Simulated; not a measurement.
## GaCuSe2 (I-42d): zone-centre modes under pressure

Aim: how do the optical modes of GaCuSe2 (I-42d) move with volume?

Program: an electronic-structure code. Level of theory: DFT PBEsol, scalar-relativistic, plane waves, PAW; PAW set soft_1. Results are calculated unless marked as measured.

Most raw output is cut from this account.

### 1. The structure

The structure is tetragonal, space group I-42d (No. 122). Conventional cell: a = 5.619 Å, b = 5.619 Å, c = 11.026 Å, α = 90.00°, β = 90.00°, γ = 90.00°. Nearest to Cu lie 4 Se at 2.42 Å. Nearest to Ga lie 4 Se at 2.42 Å. Se has 2 Ga at 2.42 Å and 2 Cu at 2.42 Å nearest. Farther neighbours and most contacts between anions are not listed.

### 2. Relaxation

Harmonic phonons are second derivatives at a point where the forces vanish, and they are wanted at zero stress, so atoms and cell are relaxed first.

input.yaml

```yaml
crystal:
  lattice:
    - [-2.80955, 2.80955, 5.513]
    - [2.80955, -2.80955, 5.513]
    - [2.80955, 2.80955, -5.513]
  atoms:
    - { symbol: Cu, position: [0.0, 0.0, 0.0] }
    - { symbol: Cu, position: [0.75, 0.25, 0.5] }
    - { symbol: Ga, position: [0.5, 0.5, 0.0] }
    - { symbol: Ga, position: [0.25, 0.75, 0.5] }
    - { symbol: Se, position: [0.375, 0.37562, 0.50062] }
    - { symbol: Se, position: [0.62438, 0.125, 0.99938] }
    - { symbol: Se, position: [0.875, 0.87438, 0.49938] }
    - { symbol: Se, position: [0.12562, 0.625, 0.00062] }
kpoints:
  mp_grid: { grid: [8, 8, 8] }
hamiltonian:
  xc: pbesol
  pseudopotentials: { kind: paw, paw: { folder: soft_1 }, xc_functional: pbe }
scf:
  occupations: { method: gaussian, width: 0.01 }
output:
  forces: true
  stress: true
  eigenvalues: true
  write_density: true
  write_potential: true
  elf: true
  volumetric_format: npy
relax:
  adjacent_minimum: "off"
  f_tol: 0.005
  max_steps: 80
  cell: { stress_tol: 0.05 }
```

On the command line:

```sh
$ dft run input.yaml --threads 4 --pin off --max-ram 16384MiB --backend cpu --events-out ev --progress --plain --runs-dir out
```

Elapsed: 2 min, on 4 threads of Arm Neoverse V2, shared host; peak memory 1.1 GiB; 8 min of CPU time.

Relaxation path:

```csv
step,energy less that of the first step (eV),largest force component (eV/Å),pressure (GPa),volume (Å³)
1,0.0000,0.4331,-0.67,174.07
2,-0.0425,0.1515,-0.34,172.78
3,-0.0497,0.0289,-0.03,171.90
4,-0.0500,0.0007,0.00,171.81
5*,-0.0493,0.0006,0.00,171.81
```

Relaxation steps marked * repeat the geometry before them on a plane-wave basis chosen anew for their cell, so energy and pressure can jump there.

Forces are held to the 8 operations that the run works with; a distortion that breaks them can't arise in this run.

```csv
"conventional cell, symmetrised",before,after,change
a (Å),5.619,5.570,-0.9 %
b (Å),5.619,5.570,-0.9 %
c (Å),11.026,11.075,+0.4 %
volume (Å³/atom),21.76,21.48,-1.3 %
```

The atoms that moved most (Å, as changes of fractional coordinates times the final cell):

```csv
atom,dx,dy,dz,length
Se6,0.000,0.049,0.000,0.049
Se5,-0.049,0.000,0.000,0.049
Se7,0.049,0.000,0.000,0.049
Se8,0.000,-0.049,0.000,0.049
```

Numbers from this step:

```yaml
pressure: 0.001460 GPa
gap_on_the_k_mesh: 0.1211 eV
volume_per_atom: 21.48 Å³
```

Electrostatic potential energy in the ac plane of the conventional cell at fractional y = 0.000, with atoms of Cu and Ga within 0.2 Å of it. With pseudopotentials it is smooth inside the atoms' cores, unlike the true potential.

Ten even steps from '0' (-42 eV) to '9' (22 eV), each cell a mean:
```
016888888888730
467888888888864
888888888888888
888888777888888
888887412578888
888875000278888
888885100378888
888887545788888
888888888888888
777888888888877
866788888888767
996788888888679
986788888888679
667888888888766
778888888888877
888887777788888
888876787678888
888876999768888
888876899778888
888877666678888
888888777888888
778888888888877
247888888888752
005888888888720
```
Columns run along a (5.6 Å; values clipped at the 3rd and 97th percentile), rows up along c (11.1 Å), edges of the conventional cell, whose origin can differ from the input's. Atoms in or near the plane, at fractional coordinates: Cu at (0.00, 0.00), Cu at (0.50, 0.75), Ga at (0.00, 0.50), Ga at (0.50, 0.25).

ELF in the ac plane of the conventional cell at fractional y = 0.000, with atoms of Cu and Ga within 0.2 Å of it. It is the smooth field of the valence electrons, not physical close to the nuclei.

Ten even steps from '_' (0.01) to '@' (0.58), each cell a mean:
```
**--::--::..________::--::::==
::::--++++--..__..::==++==::::
::--++%%%%++--::::==##%%##==::
..--++####==--::::--**##**==::
__..::====::::--::::--==--..__
____..::::::--@@**::::::..____
____..::--::--##==::::--::____
__..==++++--::::::::==**++::__
::--**%%%%++--::::==##%%##++--
--==**####++::..::==**####++==
::--==++==::..____..--++++==::
....----::__________..--==::__
__::====--..________::====--__
--==++##++--..__..::==****==--
--++##%%##**--::--++##%%##++==
..--++####**======++####**==::
__..::==**==--::::==++++--..__
______::==--....__--==--..____
____..::====::....--==--..____
__..--++**++==----==****==::..
::--**%%%%**==--==**##%%##==::
::--++####++--..::==**##**--::
--::::====--..____::====--::::
@@--::::::..________..::::::##
```
Columns run along a (5.6 Å), rows up along c (11.1 Å), edges of the conventional cell, whose origin can differ from the input's. Atoms in or near the plane, at fractional coordinates: Cu at (0.00, 0.00), Cu at (0.50, 0.75), Ga at (0.00, 0.50), Ga at (0.50, 0.25).

Valence density in the ac plane of the conventional cell at fractional y = 0.000, with atoms of Cu and Ga within 0.2 Å of it. It is the smooth field of the valence electrons, not physical close to the nuclei.

Values in e/Å³, 24 rows by 15 columns, each cell a mean:
```
27  6  1  0  0  0  0  0  0  0  0  0  0  2 17
 2  1  0  0  0  0  0  0  0  0  0  0  0  0  1
 0  0  0  0  0  0  0  0  0  0  0  0  0  0  0
 0  0  0  0  0  0  0  0  0  0  0  0  0  0  0
 0  0  0  0  0  0  2  5  3  1  0  0  0  0  0
 0  0  0  0  0  1 11 47 26  3  0  0  0  0  0
 0  0  0  0  0  1  7 29 16  2  0  0  0  0  0
 0  0  0  0  0  0  1  2  1  0  0  0  0  0  0
 0  0  0  0  0  0  0  0  0  0  0  0  0  0  0
 0  0  0  0  0  0  0  0  0  0  0  0  0  0  0
 3  1  0  0  0  0  0  0  0  0  0  0  0  1  2
29  6  1  0  0  0  0  0  0  0  0  0  0  2 18
17  4  0  0  0  0  0  0  0  0  0  0  0  1 10
 1  1  0  0  0  0  0  0  0  0  0  0  0  0  1
 0  0  0  0  0  0  0  0  0  0  0  0  0  0  0
 0  0  0  0  0  0  0  0  0  0  0  0  0  0  0
 0  0  0  0  0  0  1  3  2  1  0  0  0  0  0
 0  0  0  0  0  1  6 30 16  2  0  0  0  0  0
 0  0  0  0  0  1  4 18 10  1  0  0  0  0  0
 0  0  0  0  0  0  1  1  1  0  0  0  0  0  0
 0  0  0  0  0  0  0  0  0  0  0  0  0  0  0
 0  0  0  0  0  0  0  0  0  0  0  0  0  0  0
 5  2  0  0  0  0  0  0  0  0  0  0  0  1  4
47 10  1  0  0  0  0  0  0  0  0  0  0  3 28
```
Columns run along a (5.6 Å), rows up along c (11.1 Å), edges of the conventional cell, whose origin can differ from the input's. Atoms in or near the plane, at fractional coordinates: Cu at (0.00, 0.00), Cu at (0.50, 0.75), Ga at (0.00, 0.50), Ga at (0.50, 0.25).

In this step the volume went from 21.76 to 21.48 Å³/atom.

### 3. Tight relaxation

Phonons need small forces and stress, so the relaxation is finished with tight tolerances on 8×8×8 k points.

input.yaml

```yaml
crystal:
  lattice:
    - [-2.7850783384, 2.7850783384, 5.5374950885]
    - [2.7850783384, -2.7850783384, 5.5374950885]
    - [2.7850783384, 2.7850783384, -5.5374950885]
  atoms:
    - { symbol: Cu, position: [0.0, 0.0, 0.0] }
    - { symbol: Cu, position: [0.75, 0.25, 0.5] }
    - { symbol: Ga, position: [0.5, 0.5, 0.0] }
    - { symbol: Ga, position: [0.25, 0.75, 0.5] }
    - { symbol: Se, position: [0.375, 0.3668021564, 0.4918021564] }
    - { symbol: Se, position: [0.6331978436, 0.125, 1.0081978436] }
    - { symbol: Se, position: [0.875, 0.8831978436, 0.5081978436] }
    - { symbol: Se, position: [0.1168021564, 0.625, -0.0081978436] }
kpoints:
  mp_grid: { grid: [8, 8, 8] }
hamiltonian:
  xc: pbesol
  pseudopotentials: { kind: paw, paw: { folder: soft_1 }, xc_functional: pbe }
scf:
  occupations: { method: gaussian, width: 0.01 }
output:
  forces: true
  stress: true
  eigenvalues: true
relax:
  adjacent_minimum: "off"
  f_tol: 0.001
  max_steps: 60
  cell: { stress_tol: 0.01 }
```

It took 50 s on 4 threads; peak memory 1.1 GiB.

Little changed from the start: no atom moved by 0.005 Å and no cell edge by 0.1 %.

The largest force component left is 0.65 meV/Å and the pressure is 0.001 GPa, within the tolerances set. The cell now holds 21.48 Å³/atom.

### 4. Modes at rest

The force constants come from the linear response of the density to a displacement.

The modes at rest are the reference of the series.

Edit input.yaml of step 3 so:

```diff
@@ -22,9 +22,4 @@
 output:
-  forces: true
-  stress: true
   eigenvalues: true
-relax:
-  adjacent_minimum: "off"
-  f_tol: 0.001
-  max_steps: 60
-  cell: { stress_tol: 0.01 }
+phonons:
+  method: dfpt
```

Run time: 18 min. Hardware: 4 threads; peak memory 9.3 GiB.

This step gave:

```yaml
sum_rule_residual_before_enforcement: 5.72e-5 eV/Å²
point_group: -42m
highest_optical_mode_at_the_zone_centre_no_lo_to_term: 243.7 cm⁻¹
lowest_optical_zone_centre_mode: 63.33 cm⁻¹
```

Without the LO-TO term. Patterns of degenerate modes are one choice out of their space. The modes at Γ (shares of kinetic energy by element, %):

```csv
mode,frequency (cm⁻¹),symmetry,Cu %,Ga %,Se %
1,0.0,acoustic,22,24,54
2,0.0,acoustic,22,24,54
3,0.0,acoustic,22,24,54
4,63.3,E,49,11,40
5,63.3,E,49,11,40
6,81.0,B2,37,31,33
7,91.1,E,16,43,41
8,91.1,E,16,43,41
9,91.3,B1,45,22,34
10,162.3,E,72,17,11
11,162.3,E,72,17,11
12,179.7,B1,54,27,19
13,181.7,A1,0,0,100
14,182.8,A2,0,0,100
15,197.0,A2,0,0,100
16,201.9,B2,41,7,52
17,203.4,E,40,2,58
18,203.4,E,40,2,58
19,233.9,E,0,46,54
20,233.9,E,0,46,54
21,237.4,B2,1,38,61
22,239.5,E,2,58,41
23,239.5,E,2,58,41
24,243.7,B1,1,51,48
```

Displacements in mode 5 (63.3 cm⁻¹), the largest set to 1:
```
Cu1  1.00 -0.46  0.00
Cu2 -0.58  0.93  0.00
Ga3  0.16 -0.46  0.00
Ga4 -0.48  0.10  0.00
Se5 -0.39  0.41  0.30
Se6  0.36 -0.44 -0.26
Se7 -0.39  0.41 -0.30
Se8  0.36 -0.44  0.26
```

Displacements in mode 17 (203.4 cm⁻¹), the largest set to 1:
```
Cu1  0.01  1.00  0.00
Cu2 -1.00 -0.02  0.00
Ga3 -0.16  0.12  0.00
Ga4 -0.12  0.16  0.00
Se5 -0.02 -0.53 -0.54
Se6  0.54  0.02 -0.55
Se7 -0.02 -0.53  0.54
Se8  0.54  0.02  0.55
```

Before it was imposed, the acoustic sum rule was missed by 5.7e-5 eV/Å². Small misses are needed for a sound result but don't prove that mesh and cutoff are converged. The lowest optical mode is real, 63.3 cm⁻¹.

### 5. Relaxation of a member: 0.94 times the volume at rest

The cell is set to 0.94 times the volume at rest, and shape and atoms relax at that volume.

input.yaml

```yaml
crystal:
  lattice:
    - [-2.7283428616, 2.7283428616, 5.423980845]
    - [2.7283428616, -2.7283428616, 5.423980845]
    - [2.7283428616, 2.7283428616, -5.423980845]
  atoms:
    - { symbol: Cu, position: [0.0, 0.0, 0.0] }
    - { symbol: Cu, position: [0.75, 0.25, 0.5] }
    - { symbol: Ga, position: [0.5, 0.5, 0.0] }
    - { symbol: Ga, position: [0.25, 0.75, 0.5] }
    - { symbol: Se, position: [0.375, 0.3662990145, 0.4912990145] }
    - { symbol: Se, position: [0.6337009855, 0.125, 1.0087009855] }
    - { symbol: Se, position: [0.875, 0.8837009855, 0.5087009855] }
    - { symbol: Se, position: [0.1162990145, 0.625, -0.0087009855] }
kpoints:
  mp_grid: { grid: [8, 8, 8] }
hamiltonian:
  xc: pbesol
  pseudopotentials: { kind: paw, paw: { folder: soft_1 }, xc_functional: pbe }
scf:
  occupations: { method: gaussian, width: 0.01 }
output:
  forces: true
  stress: true
  eigenvalues: true
relax:
  adjacent_minimum: "off"
  f_tol: 0.001
  max_steps: 60
  cell: { stress_tol: 0.01, fix: [volume] }
```

Elapsed: 80 s, on 4 threads; peak memory 1 GiB; 5.3 min of CPU time.

Little changed from the start: no atom moved by 0.005 Å and no cell edge by 0.1 %.

Numbers from this step:

| Quantity | Value |
| --- | --- |
| pressure | 5.101 GPa |
| gap on the k-mesh | 0.3923 eV |
| volume per atom | 20.19 Å³ |

The largest force component left is 0.060 meV/Å, at a pressure of 5.10 GPa.

### 6. Zone-centre modes of the member: 0.94 times the volume at rest

The zone-centre modes follow for 0.94 times the volume at rest.

input.yaml

```yaml
crystal:
  lattice:
    - [-2.7284733053, 2.7284733053, 5.4234622345]
    - [2.7284733053, -2.7284733053, 5.4234622345]
    - [2.7284733053, 2.7284733053, -5.4234622345]
  atoms:
    - { symbol: Cu, position: [0.0, 0.0, 0.0] }
    - { symbol: Cu, position: [0.75, 0.25, 0.5] }
    - { symbol: Ga, position: [0.5, 0.5, 0.0] }
    - { symbol: Ga, position: [0.25, 0.75, 0.5] }
    - { symbol: Se, position: [0.375, 0.3660650781, 0.4910650781] }
    - { symbol: Se, position: [0.6339349219, 0.125, 1.0089349219] }
    - { symbol: Se, position: [0.875, 0.8839349219, 0.5089349219] }
    - { symbol: Se, position: [0.1160650781, 0.625, -0.0089349219] }
kpoints:
  mp_grid: { grid: [8, 8, 8] }
hamiltonian:
  xc: pbesol
  pseudopotentials: { kind: paw, paw: { folder: soft_1 }, xc_functional: pbe }
scf:
  occupations: { method: fixed }
output:
  eigenvalues: true
phonons:
  method: dfpt
```

Wall time 17 min (4 threads); peak memory 8.9 GiB; 69 min of CPU time.

Numbers from this step:

| Item | Value |
| --- | --- |
| sum-rule residual before enforcement | 2.98e-4 eV/Å² |
| highest optical mode at the zone centre (no LO-TO term) | 269.5 cm⁻¹ |
| lowest optical zone-centre mode | 54.08 cm⁻¹ |

Without the LO-TO term. Patterns of degenerate modes are one choice out of their space. Modes at Γ, with each element's share of the kinetic energy:

```csv
mode,frequency (cm⁻¹),symmetry,Cu %,Ga %,Se %
1,0.0,acoustic,22,24,54
2,0.0,acoustic,22,24,54
3,0.0,acoustic,22,24,54
4,54.1,E,44,12,44
5,54.1,E,44,12,44
6,78.7,B2,33,30,37
7,87.4,E,15,41,44
8,87.4,E,15,41,44
9,89.5,B1,38,24,38
10,183.8,E,72,21,7
11,183.8,E,72,21,7
12,199.8,B1,59,31,11
13,200.2,A1,0,0,100
14,201.5,A2,0,0,100
15,215.9,A2,0,0,100
16,230.4,B2,42,9,49
17,234.0,E,42,4,54
18,234.0,E,42,4,54
19,260.4,E,1,48,51
20,260.4,E,1,48,51
21,263.3,E,4,50,46
22,263.3,E,4,50,46
23,263.4,B2,3,37,60
24,269.5,B1,3,46,51
```

Displacements in mode 4 (54.1 cm⁻¹), the largest set to 1:
```
Cu1  1.00  0.20  0.00
Cu2 -0.96  0.34  0.00
Ga3  0.44 -0.25  0.00
Ga4 -0.47 -0.19  0.00
Se5 -0.04  0.58  0.36
Se6  0.04 -0.60 -0.03
Se7 -0.04  0.58 -0.36
Se8  0.04 -0.60  0.03
```

Displacements in mode 14 (201.5 cm⁻¹), the largest set to 1:
```
Cu1  0.00  0.00  0.00
Cu2  0.00  0.00  0.00
Ga3  0.00  0.00  0.00
Ga4  0.00  0.00  0.00
Se5  0.00 -1.00 -0.06
Se6 -1.00  0.00  0.06
Se7  0.00  1.00 -0.06
Se8  1.00  0.00  0.06
```

Without the LO-TO term the lowest optical mode is real, 54.1 cm⁻¹, and the highest lies at 269.5 cm⁻¹.

Between step 4 and this run (occupations fixed and volume ratio 0.94) the value for the highest optical mode at the zone centre (no LO-TO term) moves from 244 cm⁻¹ to 270 cm⁻¹ (+11 %).

### 7. A member of the series: 1.06 times the volume at rest

The cell is set to 1.06 times the volume at rest, and shape and atoms relax at that volume.

input.yaml

```yaml
crystal:
  lattice:
    - [-2.8394973784, 2.8394973784, 5.6469131219]
    - [2.8394973784, -2.8394973784, 5.6469131219]
    - [2.8394973784, 2.8394973784, -5.6469131219]
  atoms:
    - { symbol: Cu, position: [0.0, 0.0, 0.0] }
    - { symbol: Cu, position: [0.75, 0.25, 0.5] }
    - { symbol: Ga, position: [0.5, 0.5, 0.0] }
    - { symbol: Ga, position: [0.25, 0.75, 0.5] }
    - { symbol: Se, position: [0.375, 0.3673496315, 0.4923496315] }
    - { symbol: Se, position: [0.6326503685, 0.125, 1.0076503685] }
    - { symbol: Se, position: [0.875, 0.8826503685, 0.5076503685] }
    - { symbol: Se, position: [0.1173496315, 0.625, -0.0076503685] }
kpoints:
  mp_grid: { grid: [8, 8, 8] }
hamiltonian:
  xc: pbesol
  pseudopotentials: { kind: paw, paw: { folder: soft_1 }, xc_functional: pbe }
scf:
  occupations: { method: gaussian, width: 0.01 }
output:
  forces: true
  stress: true
  eigenvalues: true
relax:
  adjacent_minimum: "off"
  f_tol: 0.001
  max_steps: 60
  cell: { stress_tol: 0.01, fix: [volume] }
```

Wall time 85 s (4 threads); peak memory 1.1 GiB; 5.6 min of CPU time.

Little changed from the start: no atom moved by 0.005 Å and no cell edge by 0.1 %.

This step gave:

```
pressure          : -3.578 GPa
volume per atom   : 22.76 Å³
gap on the k-mesh : 0.07745 eV
```

The largest force component left is 0.057 meV/Å, at a pressure of -3.58 GPa.

### 8. Modes of this member: 1.06 times the volume at rest

The zone-centre modes follow for 1.06 times the volume at rest.

input.yaml, the sections that differ from step 7:

```yaml
crystal:
  lattice:
    - [-2.839439041, 2.839439041, 5.6471451604]
    - [2.839439041, -2.839439041, 5.6471451604]
    - [2.839439041, 2.839439041, -5.6471451604]
  atoms:
    - { symbol: Cu, position: [0.0, 0.0, 0.0] }
    - { symbol: Cu, position: [0.75, 0.25, 0.5] }
    - { symbol: Ga, position: [0.5, 0.5, 0.0] }
    - { symbol: Ga, position: [0.25, 0.75, 0.5] }
    - { symbol: Se, position: [0.375, 0.3676609915, 0.4926609915] }
    - { symbol: Se, position: [0.6323390085, 0.125, 1.0073390085] }
    - { symbol: Se, position: [0.875, 0.8823390085, 0.5073390085] }
    - { symbol: Se, position: [0.1176609915, 0.625, -0.0073390085] }
output:
  eigenvalues: true
phonons:
  method: dfpt
# kpoints, hamiltonian, scf: as in step 7
# relax: removed
```

The job ended after 20 min (4 threads; peak memory 9.8 GiB; 77 min of CPU time).

This step gave:

```
sum-rule residual before enforcement                    : 4.97e-5 eV/Å²
highest optical mode at the zone centre (no LO-TO term) : 222.0 cm⁻¹
lowest optical zone-centre mode                         : 67.96 cm⁻¹
```

Without the LO-TO term. Patterns of degenerate modes are one choice out of their space. Modes at Γ, with each element's share of the kinetic energy:

```csv
mode,frequency (cm⁻¹),symmetry,Cu %,Ga %,Se %
1,0.0,acoustic,22,24,54
2,0.0,acoustic,22,24,54
3,0.0,acoustic,22,24,54
4,68.0,E,56,9,35
5,68.0,E,56,9,35
6,81.0,B2,42,31,27
7,90.3,B1,54,19,27
8,92.8,E,18,45,37
9,92.8,E,18,45,37
10,142.5,E,69,15,16
11,142.5,E,69,15,16
12,161.5,B1,46,24,30
13,165.2,A1,0,0,100
14,166.0,A2,0,0,100
15,175.6,E,35,1,64
16,175.6,E,35,1,64
17,176.3,B2,36,6,57
18,180.2,A2,0,0,100
19,210.0,E,0,44,56
20,210.0,E,0,44,56
21,214.9,B2,0,39,61
22,219.7,E,0,62,38
23,219.7,E,0,62,38
24,222.0,B1,0,57,43
```

Without the LO-TO term the lowest optical mode is real, 68.0 cm⁻¹, and the highest lies at 222.0 cm⁻¹.

Between step 4 and this run (volume ratio 1.06) the value for the highest optical mode at the zone centre (no LO-TO term) moves from 244 cm⁻¹ to 222 cm⁻¹ (-9 %).

### 9. All members side by side

The members are set side by side, also those not shown above.

Each row is one cell with its response, relaxed at fixed volume as far as symmetry leaves anything free; energies are extrapolated to zero smearing, and E0 is that at rest; members with a gap under 0.05 eV are left out; shape and atoms are relaxed in each cell where symmetry leaves them free. State of the crystal along the series:

```csv
volume ratio,V (Å³/atom),pressure (GPa),E - E0 (meV/atom),first cell vector (Å),third cell vector (Å),gap on mesh (eV)
0.94,20.19,5.101,19.33,6.656,6.656,0.3923
0.96,20.62,3.2,8.25,6.703,6.703,0.2969
0.98,21.05,1.508,1.985,6.75,6.75,0.2067
1,21.48,0.00146,0,6.795,6.795,0.1211
1.06,22.77,-3.578,15.22,6.929,6.929,0.07745
```

Each mode is tracked from rest by its pattern, and modes that stay within 0.3 cm⁻¹ of each other stand once; the 10 lowest of 15 levels; members with a gap under 0.05 eV are left out; shape and atoms are relaxed in each cell where symmetry leaves them free. Optical modes along the series:

```csv
V (Å³/atom),mode 4 E (cm⁻¹),mode 6 B2 (cm⁻¹),mode 7 to E (cm⁻¹),mode 9 to B1 (cm⁻¹),mode 10 E (cm⁻¹),mode 12 B1 (cm⁻¹),mode 13 (cm⁻¹),mode 14 (cm⁻¹),mode 15 A2 (cm⁻¹),mode 16 (cm⁻¹)
20.19,54.08,78.67,87.39,89.54,183.8,199.8,200.2,201.5,215.9,230.4
20.62,57.87,79.83,88.93,90.41,176.4,192.8,193.8,195,209.3,220.6
21.05,60.91,80.65,90.17,90.99,169.3,186.2,187.6,188.8,203,211.2
21.48,63.33,81.05,91.14,91.26,162.3,179.7,181.7,182.8,197,201.9
22.77,67.96,81.05,92.81,90.33,142.5,161.5,165.2,166,180.2,176.3
```

### 10. Results

```json
{
 "members": "5",
 "highest optical mode at the zone centre (no LO-TO term), at rest": "243.7 cm⁻¹"
}
```

What this shows: The series spans -3.6 to 5.1 GPa. The gap on the mesh falls to 0.08 eV within the series. One k mesh and one cutoff serve the ground states and modes of all volumes. 2 further members of the series met a limit of time or did not converge and are missing. At volume ratio 1.02 and 1.04 the gap on the mesh is under 0.05 eV, where mesh and smearing no longer suit, so these members are left out. These are harmonic frequencies at zero temperature: anharmonic shifts, linewidths and thermal expansion are left out. The PAW files were made for PBE; the program adapts parts of them to the functional of the run, but their partial waves stay those of PBE, an approximation that was not tested in this session. Only the zone centre was solved, so an instability at another wavevector cannot show here.

[Logs are printed without paths, hosts, clocks, repeated set-up lines and the standing remarks that a program may print on its own settings, such as how far it seeks lower states.]

[Hosts, paths, dates, database ids (printed as entryN), source tags and the programs' standing remarks are cut or masked in the printed files.]
